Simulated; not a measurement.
**PbSe: spin Hall conductivity from Wannier functions**

How well does PbSe turn a charge current into a spin current?

Method: PBEsol, plane waves, spinors with spin–orbit coupling; Wannier interpolation on the program's states.

### 1. Starting point

It takes space group Fm-3m (No. 225, cubic). The conventional cell has a = 6.121 Å, b = 6.121 Å, c = 6.121 Å, α = 90.00°, β = 90.00°, γ = 90.00°. Nearest to Pb lie 6 Se at 3.06 Å. Se has 6 Pb at 3.06 Å nearest. Farther neighbours and most contacts between anions are not listed.

The cell is taken from the Crystallography Open Database. 

### 2. Self-consistent run

A spin Hall current needs spin–orbit coupling here, so the states are spinors from the start. The run fixes the density and the energy scale for the windows of the Wannier step. A path through the zone is solved too, as a test for the model.

input.yaml reads:

```yaml
crystal:
  lattice:
    - [0.0, 3.06065, 3.06065]
    - [3.06065, 0.0, 3.06065]
    - [3.06065, 3.06065, 0.0]
  atoms:
    - { symbol: Pb, position: [0.0, 0.0, 0.0] }
    - { symbol: Se, position: [0.5, 0.5, 0.5] }
kpoints:
  mp_grid: { grid: [6, 6, 6] }
  band_path:
    path:
      - [0.0, 0.0, 0.0]
      - [0.5, 0.0, 0.5]
      - [0.625, 0.25, 0.625]
      - [0.375, 0.375, 0.75]
      - [0.0, 0.0, 0.0]
      - [0.5, 0.5, 0.5]
    npoints: 15
scf:
  occupations: { method: fermi_dirac, width: 0.05 }
  n_extra_bands: 8
  max_iter: 120
hamiltonian:
  xc: pbesol
magnetization:
  noncollinear: true
  spin_orbit: true
output:
  write_bands: true
  eigenvalues: true
checkpoint:
  write: ck
```

Run with:

```console
dft run input.yaml --threads 2 --pin off --max-ram 5120MiB --backend cpu --events-out ev --progress --plain --runs-dir out
```

Numbers of over 12 decimals in the logs are rounded to 6 here.

The program printed:

```text
scf.n_extra_bands = 8 over 30 filled bands (N_el = 30.0): the run solves 38 bands
Engine: dft, x86_64-unknown-linux-gnu
Pseudopotentials: kind: paw_fr
Pseudopotential: Pb, paw_fr, valence charge 14, recommended cutoff 420 eV (normal), Pb.paw#standard-fr
Pseudopotential: Se, paw_fr, valence charge 16, recommended cutoff 420 eV (normal), Se.paw#standard-fr
Functional definition: PBEsol
  exchange = pbesol_x
  correlation = pbesol_c
non-collinear run that drives no moment, with spin-orbit: no starting moment large enough to seed its density (crystal.atoms[].spin), no starting occupations that ask for one, no magnetisation constraint and no magnetic field, so the semilocal B_xc is pinned to zero
Crystal: 2 atoms, lattice volume = 57.342 Å³
Basis set: ecut = 420 eV, 1139 PW (Γ)
Bands: 38, of which v1, the nominal top of the filled ones, is band 30 counted from 1 (29 counted from 0)
Symmetry: 48 space group operations + 48 with time reversal
Magnetic group: BNS 225.117 (UNI 1619), of the structure as read, at distance tolerance 3.9e-5 Å
k-points: 16 of 216
Projection manifold: j_resolved (fully-relativistic pseudo-atomic orbitals)
Non-local potential: Pb, projectors of the file, l = 0: 2, l = 1: 4, l = 2: 4, l = 3: 4
Non-local potential: Se, projectors of the file, l = 0: 2, l = 1: 4, l = 2: 6, l = 3: 2
PAW form: soft (Blöchl's): semilocal exchange-correlation on the pseudo side does not see the compensation charge
PAW frozen core: Pb, regenerated for the run's functional, and the local potential with it (the file was generated under x = pbe(κ = 0.804, μ = 0.219515), c = pbe(β = 0.066725))
PAW frozen core: Se, regenerated for the run's functional, and the local potential with it (the file was generated under x = pbe(κ = 0.804, μ = 0.219515), c = pbe(β = 0.066725))
PAW one-centre angular grid: Pb, 590 points (default); XC on 96 Gauss nodes
PAW one-centre angular grid: Se, 590 points (default); XC on 96 Gauss nodes
Initial density: superposition of atomic densities (chi_scale 0.1, normalization cell, long waves kept (reshape's long-wave potential 0.00 eV rms))
Initial wavefunctions: pseudopotential atomic-orbital guess
Functional: x = pbesol(κ = 0.804, μ = 0.123457), c = pbesol(β = 0.046)
SCF iter   1: F=—  HF=-17218.044724 eV  |F-HF|=—  |Δ(HF+E_count)|=         —  Δρ=1.70e-2  dr2=2.26e-1  dr2_m=0.00e0 (ungated)  ethr=3.10e-3  |M|=0.00e0 ∫|m|=0.00e0 μB  |m|>n=0.0e0 m-floor=0.0e0 τ_xc=0.0e0  β_m=0.30  ⟨swp⟩=10.1  Hψ=1608  notcnv=0  defer=2
preconditioner: auto → none  [insulator: Δε(μ)=0.122 eV  Ē_g=15.068 eV  σ=0.050 eV  W_gap=0.54  n_scr=14 (ndim 8)  ℏωp=21.9 eV  f_vac=0.000  D(μ)=0.26/eV (n_scr^D=0)  ε∞_Penn≈3.1]
SCF iter   2: F=—  HF=-17217.998078 eV  |F-HF|=—  |Δ(HF+E_count)|=   4.66e-2  Δρ=9.58e-3  dr2=4.85e-2  dr2_m=0.00e0 (ungated)  ethr=7.53e-4  |M|=0.00e0 ∫|m|=0.00e0 μB  |m|>n=0.0e0 m-floor=0.0e0 τ_xc=0.0e0  β_m=0.41  ⟨swp⟩=2.1  Hψ=414  notcnv=0  defer=38
SCF iter   3: F=—  HF=-17217.991932 eV  |F-HF|=—  |Δ(HF+E_count)|=   6.15e-3  Δρ=3.83e-3  dr2=6.92e-3  dr2_m=0.00e0 (ungated)  ethr=1.62e-4  |M|=0.00e0 ∫|m|=0.00e0 μB  |m|>n=0.0e0 m-floor=0.0e0 τ_xc=0.0e0  β_m=0.53  ⟨swp⟩=2.0  Hψ=327  notcnv=0  defer=38
SCF iter   4: F=—  HF=-17217.991956 eV  |F-HF|=—  |Δ(HF+E_count)|=   2.42e-5  Δρ=5.11e-4  dr2=8.51e-5  dr2_m=0.00e0 (ungated)  ethr=2.31e-5  |M|=0.00e0 ∫|m|=0.00e0 μB  |m|>n=0.0e0 m-floor=0.0e0 τ_xc=0.0e0  β_m=0.56  ⟨swp⟩=2.8  Hψ=381  notcnv=0  defer=38
SCF iter   5: F=—  HF=-17217.991986 eV  |F-HF|=—  |Δ(HF+E_count)|=   3.01e-5  Δρ=1.23e-4  dr2=4.26e-6  dr2_m=0.00e0 (ungated)  ethr=2.84e-7  |M|=0.00e0 ∫|m|=0.00e0 μB  |m|>n=0.0e0 m-floor=0.0e0 τ_xc=0.0e0  β_m=0.68  ⟨swp⟩=2.4  Hψ=425  notcnv=0  defer=38
SCF iter   6: F=—  HF=-17217.991987 eV  |F-HF|=—  |Δ(HF+E_count)|=   1.15e-6  Δρ=1.91e-5  dr2=1.01e-7  dr2_m=0.00e0 (ungated)  ethr=1.42e-8  |M|=0.00e0 ∫|m|=0.00e0 μB  |m|>n=0.0e0 m-floor=0.0e0 τ_xc=0.0e0  β_m=0.69  ⟨swp⟩=2.1  Hψ=363  notcnv=0  defer=38
SCF iter   7: F=-17217.991987 eV  HF=-17217.991987 eV  |F-HF|=6.77e-10  |Δ(HF+E_count)|=   3.62e-8  Δρ=2.85e-6  dr2=2.20e-9  dr2_m=0.00e0 (ungated)  ethr=3.33e-10  |M|=0.00e0 ∫|m|=0.00e0 μB  |m|>n=0.0e0 m-floor=0.0e0 τ_xc=0.0e0  ⟨swp⟩=8.8  Hψ=1030  notcnv=0
SCF 1 converged in 7 iterations: F = -17217.991987 eV  dr2 = 2.20e-9
  greatest PAW one-centre occupation: 0.999 electrons in one spin orbital (limit 2), on the Se atom at site 1 (counted from 0), in its partial waves of l = 2
NSCF: frozen V_eff on 76 k-points
SCF converged after 7 iterations
Magnetization: |M| = 0.0000 μB,  M = (+0.0000, +0.0000, +0.0000) μB
Absolute magnetization: 0.0000 μB (∫|m|)
  site 0: m = (+0.0000, +0.0000, +0.0000) μB, |m| = 0.0000 μB  (R = 1.26 Å)
  site 1: m = (+0.0000, +0.0000, +0.0000) μB, |m| = 0.0000 μB  (R = 1.26 Å)
Free energy (F): -17217.991987 eV
Harris-Foulkes:  -17217.991987 eV  (|F-HF|=6.77e-10)
Internal energy: -17217.991094 eV  (E = F + TS)
E sigma→0 (E₀):  -17217.991541 eV
Entropy (-TS):   -0.000893 eV (-0.446 meV/atom)
Fermi energy:    8.717487 eV
--- Per-component energies (eV) ---
  E_band       = -430.659504
  E_kinetic    = 406.539495
  E_local      = -3530.458145  (includes V_loc(G=0)·N_el)
  E_nonlocal   = -239.635364
  E_hartree    = 1639.896243
  E_xc         = -322.603474
  E_vxc        = -231.113659  (∫ρ·V_xc dr)
  E_paw        = -12161.108810  (= ΣΔE_a)
  E_vpaw       = -115.783362  (= ΣTr[D̂ρ^β])
  E_aug_tail   = -0.000510  (compensation charges beyond the density's cutoff)
  E_ewald      = -3011.707258
  E_core_change = 1.086728  (= ΣΔE_core)
  E_smearing   = -0.000893  (= −TS)
  E_closure    = -0.000000  (closes the sum)
  Σ components = -17217.991987   (vs F -17217.991987, Δ=0.00e0)
--- Band table (eV; the first three rows and the last of 16) ---
  k-point 0: bands = [... 26 lower, 7.1124, 7.1124, 7.1124, 7.1124, 11.8721, 11.8721, 14.2311, 14.2311, ... 4 higher]
  k-point 1: bands = [... 26 lower, 7.1692, 7.1692, 7.4662, 7.4662, 10.9768, 10.9768, 12.5730, 12.5730, ... 4 higher]
  k-point 2: bands = [... 26 lower, 7.3249, 7.3249, 8.1196, 8.1196, 9.6090, 9.6090, 10.8833, 10.8833, ... 4 higher]
  k-point 15: bands = [... 26 lower, 4.9714, 4.9714, 7.1665, 7.1665, 11.4790, 11.4790, 13.1735, 13.1735, ... 4 higher]
```

Elapsed: 11 s, on 2 threads of Intel Xeon Platinum 8375C at 2.90GHz (Ice Lake), shared host; peak memory 0.56 GiB.

Numbers from this step:

```
Fermi energy                      : 8.717 eV
gap, the smaller of mesh and path : 0.267 eV
```

The electronic bands at the labelled points (eV, zero at the Fermi level; v1 is the highest filled band, c1 the lowest empty one):

| point | v4 | v3 | v2 | v1 | c1 | c2 | c3 | c4 |
| --- | --- | --- | --- | --- | --- | --- | --- | --- |
| Γ | -1.60 | -1.60 | -1.60 | -1.60 | 3.15 | 3.15 | 5.51 | 5.51 |
| 0.47 of the way | -2.25 | -2.25 | -1.29 | -1.29 | 1.98 | 1.98 | 4.27 | 4.27 |
| X | -3.43 | -3.43 | -2.94 | -2.94 | 3.74 | 3.74 | 4.65 | 4.65 |
| 0.47 of the way | -3.26 | -3.26 | -2.78 | -2.78 | 3.81 | 3.81 | 4.48 | 4.48 |
| U | -2.79 | -2.79 | -2.23 | -2.23 | 3.07 | 3.07 | 4.18 | 4.18 |
| 0.53 of the way | -3.73 | -3.73 | -0.73 | -0.73 | 1.61 | 1.61 | 4.54 | 4.54 |
| K | -2.79 | -2.79 | -2.23 | -2.23 | 3.07 | 3.07 | 4.18 | 4.18 |
| 0.47 of the way | -1.31 | -1.31 | -0.28 | -0.28 | 0.78 | 0.78 | 2.33 | 2.33 |
| Γ | -1.60 | -1.60 | -1.60 | -1.60 | 3.15 | 3.15 | 5.51 | 5.51 |
| 0.47 of the way | -1.49 | -1.49 | -0.99 | -0.99 | 1.68 | 1.68 | 3.10 | 3.10 |
| L | -1.28 | -1.28 | -0.13 | -0.13 | 0.13 | 0.13 | 1.45 | 1.45 |

The run, held to time reversal, converged; its Fermi energy lies at 8.72 eV on this program's zero.

### 3. Overlaps and projections

Hall sums need up to millions of k-points, far too many to solve directly. Wannier functions carry the Hamiltonian from a coarse mesh to any point. States in the frozen window are kept exactly on the mesh, and the wide outer window gives the s and p orbitals states to project on.

Trial orbitals: Pb 6s, Pb 6p, Se 4s and Se 4p (16 spinor functions). The windows are counted from the Fermi energy of the run before: outer to 11.2 eV above it, frozen to 2.0 eV.

input.yaml, the sections that differ from step 2:

```yaml
kpoints:
  mp_grid: { grid: [6, 6, 6] }
checkpoint:
  read: ck
output:
  wannier:
    kmesh: [4, 4, 4]
    projections:
      - { species: Pb, l: s, shell: 6 }
      - { species: Pb, l: p, shell: 6 }
      - { species: Se, l: s, shell: 4 }
      - { species: Se, l: p, shell: 4 }
    seedname: w
    disentanglement:
      window: [-4.96, 19.95]
      frozen_window: [-4.96, 10.7]
      conv_tol: 1.0e-07
      mix: 1.0
    minimise: true
    conv_tol: 1.0e-05
    max_iter: 1500
    write_tb: true
# crystal, scf, hamiltonian, magnetization: as in step 2
```

The program printed:

```text
[...]
Crystal: 2 atoms, lattice volume = 57.342 Å³
Basis set: ecut = 420 eV, 1139 PW (Γ)
Bands: 38, of which v1, the nominal top of the filled ones, is band 30 counted from 1 (29 counted from 0)
Symmetry: 48 space group operations + 48 with time reversal
[...]
k-points: 16 of 216
Projection manifold: j_resolved (fully-relativistic pseudo-atomic orbitals)
[...]
Stability of the state it starts from, as read at its close in the noncollinear treatment: not read negative (Ritz values of 1 − χ₀K, real part plus size of imaginary part, from 0.97 to 1.1, by its mixing steps under the symmetry group of the SCF that read it)
[...]
iter 1 solved again at ethr=6.65e-7 eV; its pass at ethr=3.10e-3 eV (dr2=1.99e-4 eV) is discarded
SCF iter   1: F=—  HF=-17217.991985 eV  |F-HF|=—  |Δ(HF+E_count)|=         —  Δρ=3.00e-6  dr2=2.60e-9  dr2_m=0.00e0 (ungated)  ethr=6.65e-7  |M|=0.00e0 ∫|m|=0.00e0 μB  |m|>n=0.0e0 m-floor=0.0e0 τ_xc=0.0e0  β_m=0.30  ⟨swp⟩=3.0  Hψ=2298  notcnv=0
eigensolver tolerance schedule: the retry pair's looser diagonalisation over-reported the residual by 76786.59 of it (diagonalisation noise at an unbounded share of the residual, at the tolerance the schedule requests for it); recorded, not acted on — ethr = c·dr2/N_el stays at c = 1.0e-1
[...]
SCF iter   2: F=—  HF=-17217.991987 eV  |F-HF|=—  |Δ(HF+E_count)|=   2.01e-6  Δρ=2.33e-6  dr2=1.62e-9  dr2_m=0.00e0 (ungated)  ethr=8.66e-12  |M|=0.00e0 ∫|m|=0.00e0 μB  |m|>n=0.0e0 m-floor=0.0e0 τ_xc=0.0e0  β_m=0.32  ⟨swp⟩=7.2  Hψ=1370  notcnv=0
SCF iter   3: F=-17217.991987 eV  HF=-17217.991987 eV  |F-HF|=2.07e-10  |Δ(HF+E_count)|=  1.46e-11  Δρ=1.47e-6  dr2=5.74e-10  dr2_m=0.00e0 (ungated)  ethr=5.40e-12  |M|=0.00e0 ∫|m|=0.00e0 μB  |m|>n=0.0e0 m-floor=0.0e0 τ_xc=0.0e0  ⟨swp⟩=1.0  Hψ=814  notcnv=0
SCF 1 converged in 3 iterations: F = -17217.991987 eV  dr2 = 5.74e-10
[...]
NSCF: frozen V_eff on 11 k-points
the Wannier pass solved 11 of the 64 points of its mesh, and has the states at the others by symmetry: states obtained by the crystal's operations at points that were solved too leave a residual of 3.31e-13 eV (read by the count's bands and the next), within 6.67e-6 eV
[...]
SCF converged after 3 iterations
Magnetization: |M| = 0.0000 μB,  M = (+0.0000, +0.0000, +0.0000) μB
Absolute magnetization: 0.0000 μB (∫|m|)
  site 0: m = (+0.0000, +0.0000, +0.0000) μB, |m| = 0.0000 μB  (R = 1.26 Å)
  site 1: m = (+0.0000, +0.0000, +0.0000) μB, |m| = 0.0000 μB  (R = 1.26 Å)
Free energy (F): -17217.991987 eV
[...]
Internal energy: -17217.991094 eV  (E = F + TS)
E sigma→0 (E₀):  -17217.991541 eV
Entropy (-TS):   -0.000893 eV (-0.446 meV/atom)
Fermi energy:    8.717484 eV
[...]
--- Band table (eV; the first three rows and the last of 16) ---
  k-point 0: bands = [... 26 lower, 7.1124, 7.1124, 7.1124, 7.1124, 11.8721, 11.8721, 14.2311, 14.2311, ... 4 higher]
  k-point 1: bands = [... 26 lower, 7.1692, 7.1692, 7.4662, 7.4662, 10.9768, 10.9768, 12.5730, 12.5730, ... 4 higher]
  k-point 2: bands = [... 26 lower, 7.3249, 7.3249, 8.1196, 8.1196, 9.6090, 9.6090, 10.8833, 10.8833, ... 4 higher]
  k-point 15: bands = [... 26 lower, 4.9714, 4.9714, 7.1665, 7.1665, 11.4790, 11.4790, 13.1735, 13.1735, ... 4 higher]
Wannier search: line search 1 of at most 1500: gauge-dependent spread (as the search counts it) 9.7452709 Å², largest recent change 1.7e0 Å² and fall left 9.5e-3 Å² against conv_tol 1.0e-5 Å², 0 stops escaped
WARN: <dir> 226 periodic images of 220 elements of H(R) lie 4.88e-4 to 1.95e-3 Å beyond their element's nearest image, near the 9.77e-4 Å window within which an element is shared among its images; whether they share it moves the interpolated H(k) by 3.8e-2 eV (Frobenius norm, root mean square over the Brillouin zone); at the model's own mesh points H(k) does not change
```

Wall time 18 s (2 threads); peak memory 0.63 GiB; 33 s of CPU time.

This step gave:

```
gauge-invariant spread                         : 22.93 Å²
total spread                                   : 28.20 Å²
line searches of the spread                    : 80
subspace iterations                            : 13
mean miss of frozen states between mesh points : 0.008556 eV
```

### 4. Outcome

```yaml
hall_conductivities: none obtained
```

What this shows: No Hall value is taken from this chain: it ended before the sums over the zone.

[Logs and program files are shortened in this print: banners, set-up blocks, solver, clock and traceback lines can be left out without a mark of their own.]

[Logs are printed without paths, hosts, clocks, repeated set-up lines and the standing remarks that a program may print on its own settings, such as how far it seeks lower states.]

[Hosts, paths, dates, database ids (printed as entryN), source tags and the programs' standing remarks are cut or masked in the printed files.]

[Where a cell is said to come from a database of computed structures, the database is the Materials Project.]

[Lattice constants of own cells that a recipe calls measured were typed without a cited source.]
